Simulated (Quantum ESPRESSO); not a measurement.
# MnPd: energy against a fixed spin moment

How stiff is the total moment of MnPd, and does E(M) have further minima?

Method: PBE; plane waves with GBRV 1.5 PBE potentials, no spin-orbit coupling, in Quantum ESPRESSO 7.5.

Most raw output is cut from this account.

## (1) Set-up

The structure is cubic, space group Pm-3m (No. 221). Conventional cell: a = 3.110 Å, b = 3.110 Å, c = 3.110 Å, α = 90.00°, β = 90.00°, γ = 90.00°. Nearest to Mn lie 8 Pd at 2.69 Å. Nearest to Pd lie 8 Mn at 2.69 Å. Farther neighbours are not listed.

Coordinates:

```cif
data_structure
_symmetry_space_group_name_H-M 'P 1'
_symmetry_Int_Tables_number 1
_cell_length_a 3.1101
_cell_length_b 3.1101
_cell_length_c 3.1101
_cell_angle_alpha 90.000
_cell_angle_beta 90.000
_cell_angle_gamma 90.000
_cell_volume 30.08
loop_
_atom_site_label
_atom_site_type_symbol
_atom_site_fract_x
_atom_site_fract_y
_atom_site_fract_z
_atom_site_occupancy
Mn1 Mn 0.00000 0.00000 0.00000 1
Pd2 Pd 0.50000 0.50000 0.50000 1
```

The cell comes from Materials Project 2023-11-01, a database of computed structures, and need not be the stable phase.

## (2) The free run

Contents of pw.in:

```
&CONTROL
  calculation = 'scf'
  prefix = 'pwscf'
  outdir = './tmp'
  pseudo_dir = './pseudo'
  disk_io = 'nowf'
/
&SYSTEM
  ibrav = 0
  nat = 2
  ntyp = 2
  ecutwfc = 40
  ecutrho = 280
  nbnd = 24
  occupations = 'smearing'
  smearing = 'fd'
  degauss = 0.00367493
  nspin = 2
  starting_magnetization(1) = 0.2333
  starting_magnetization(2) = 0
/
&ELECTRONS
  conv_thr = 4d-09
  electron_maxstep = 150
  mixing_beta = 0.3
/
ATOMIC_SPECIES
Mn     54.9380 mn_pbe_v1.5.uspp.F.UPF
Pd    106.4200 pd_pbe_v1.4.uspp.F.UPF
CELL_PARAMETERS angstrom
   3.1101250800    0.0000000000    0.0000000000
   0.0000000000    3.1101250800    0.0000000000
   0.0000000000    0.0000000000    3.1101250800
ATOMIC_POSITIONS crystal
Mn      0.0000000000    0.0000000000    0.0000000000
Pd      0.5000000000    0.5000000000    0.5000000000
K_POINTS automatic
10 10 10 0 0 0
```

Launch:

```bash
OMP_NUM_THREADS=1 mpirun -n 2 pw.x -nk 2 -in pw.in > pw.out
```

Elapsed: 15 s, on 2 MPI ranks of Arm Neoverse V2, shared host; peak memory 0.19 GiB.

Spin moment in the atom's sphere by atom:

| atom | spin moment in the atom's sphere (μB) |
| --- | --- |
| Mn1 | 3.96 |
| Pd2 | 0.36 |

Numbers from this step:

```
smearing term TS       : 0.006496 eV
magnetization          : 4.454 μB
absolute magnetization : 4.529 μB
final state            : ferromagnetic
```

## (3) Moment fixed at 0 μB

The two spin channels are filled to separate Fermi energies, so that the total moment meets the target. Half of the up one less the down one is the slope dE/dM.

pw.in, as its differences from that of step 2:

```diff
@@ -13,3 +13,3 @@
   ecutrho = 280
-  nbnd = 24
+  nbnd = 26
   occupations = 'smearing'
@@ -18,4 +18,5 @@
   nspin = 2
-  starting_magnetization(1) = 0.2333
+  starting_magnetization(1) = 0.0117
   starting_magnetization(2) = 0
+  tot_magnetization = 0
 /
```

It took 17 s on 2 MPI ranks; peak memory 0.2 GiB; 35 s of CPU time.

Read from the output:

- magnetization: 0 μB
- absolute magnetization: 0.005 μB
- half the difference of the two Fermi energies: 0.5 meV
- largest moment: 0 μB

## (4) Moment fixed at 0.601 μB

pw.in, as its differences from that of step 3:

```diff
@@ -18,5 +18,5 @@
   nspin = 2
-  starting_magnetization(1) = 0.0117
+  starting_magnetization(1) = 0.0401
   starting_magnetization(2) = 0
-  tot_magnetization = 0
+  tot_magnetization = 0.601
 /
```

Elapsed: 23 s, on 2 MPI ranks; peak memory 0.2 GiB; 45 s of CPU time.

Spin moment in the atom's sphere by atom:

| atom | spin moment in the atom's sphere (μB) |
| --- | --- |
| Mn1 | 0.597 |
| Pd2 | 0.027 |

Read from the output:

```yaml
magnetization: 0.601 μB
absolute_magnetization: 0.749 μB
half_the_difference_of_the_two_fermi_energies: -183.5 meV
```

## (5) Moment fixed at 1.203 μB

pw.in, as its differences from that of step 4:

```diff
@@ -18,5 +18,5 @@
   nspin = 2
-  starting_magnetization(1) = 0.0401
+  starting_magnetization(1) = 0.0802
   starting_magnetization(2) = 0
-  tot_magnetization = 0.601
+  tot_magnetization = 1.203
 /
```

The job ended after 22 s (2 MPI ranks; peak memory 0.2 GiB).

Numbers from this step:

* magnetization: 1.203 μB
* absolute magnetization: 1.424 μB
* half the difference of the two Fermi energies: -327.1 meV
* largest moment: 1.262 μB

## (6) E(M)

The runs not shown differ in the target, the start and the number of states alone. The point at 4.45 μB is the free run, entered with slope zero.

Energy over the lowest against total spin moment:

| total spin moment (μB a cell) | energy over the lowest (meV a cell) |
| --- | --- |
| 0.00 | 1692 |
| 0.60 | 1629 |
| 1.20 | 1475 |
| 1.80 | 1239 |
| 2.40 | 940 |
| 3.01 | 601 |
| 3.61 | 283 |
| 4.21 | 33.6 |
| 4.45 | 0 |
| 4.81 | 72.1 |
| 5.41 | 524 |
| 6.01 | 1521 |

dE/dM against total spin moment:

| total spin moment (μB a cell) | dE/dM (meV/μB) |
| --- | --- |
| 0.00 | 0.476 |
| 0.60 | -184 |
| 1.20 | -327 |
| 1.80 | -450 |
| 2.40 | -542 |
| 3.01 | -564 |
| 3.61 | -492 |
| 4.21 | -284 |
| 4.45 | 0 |
| 4.81 | 432 |
| 5.41 | 1181 |
| 6.01 | 2079 |

Table of largest site moment by total spin moment:

| total spin moment (μB a cell) | largest site moment (μB) |
| --- | --- |
| 0.00 | 7.4e-4 |
| 0.60 | 0.597 |
| 1.20 | 1.26 |
| 1.80 | 1.93 |
| 2.40 | 2.54 |
| 3.01 | 3.08 |
| 3.61 | 3.51 |
| 4.21 | 3.86 |
| 4.45 | 3.96 |
| 4.81 | 4.07 |
| 5.41 | 4.29 |
| 6.01 | 4.45 |

## (7) Results

* moment of the free run: 4.45 μB a cell
* energy at zero total moment: 1692 meV a cell over the lowest
* ΔE/ΔM² from the lowest point to 4.81 and to 4.21 μB: 569 and 560 meV/μB²

In words: At zero total moment the site moments vanish, so the 1692 meV a cell is the energy of forming them. The points show one minimum alone. The cell holds one seeded atom, so opposed orders, which may lie lower, cannot form in it.

[Logs and program files are shortened in this print: banners, set-up blocks, solver, clock and traceback lines can be left out without a mark of their own.]

[Logs are printed without paths, hosts, clocks, repeated set-up lines and the standing remarks that a program may print on its own settings, such as how far it seeks lower states.]

[Hosts, paths, dates, database ids (printed as entryN), source tags and the programs' standing remarks are cut or masked in the printed files.]

[Where a cell is said to come from a database of computed structures, the database is the Materials Project.]
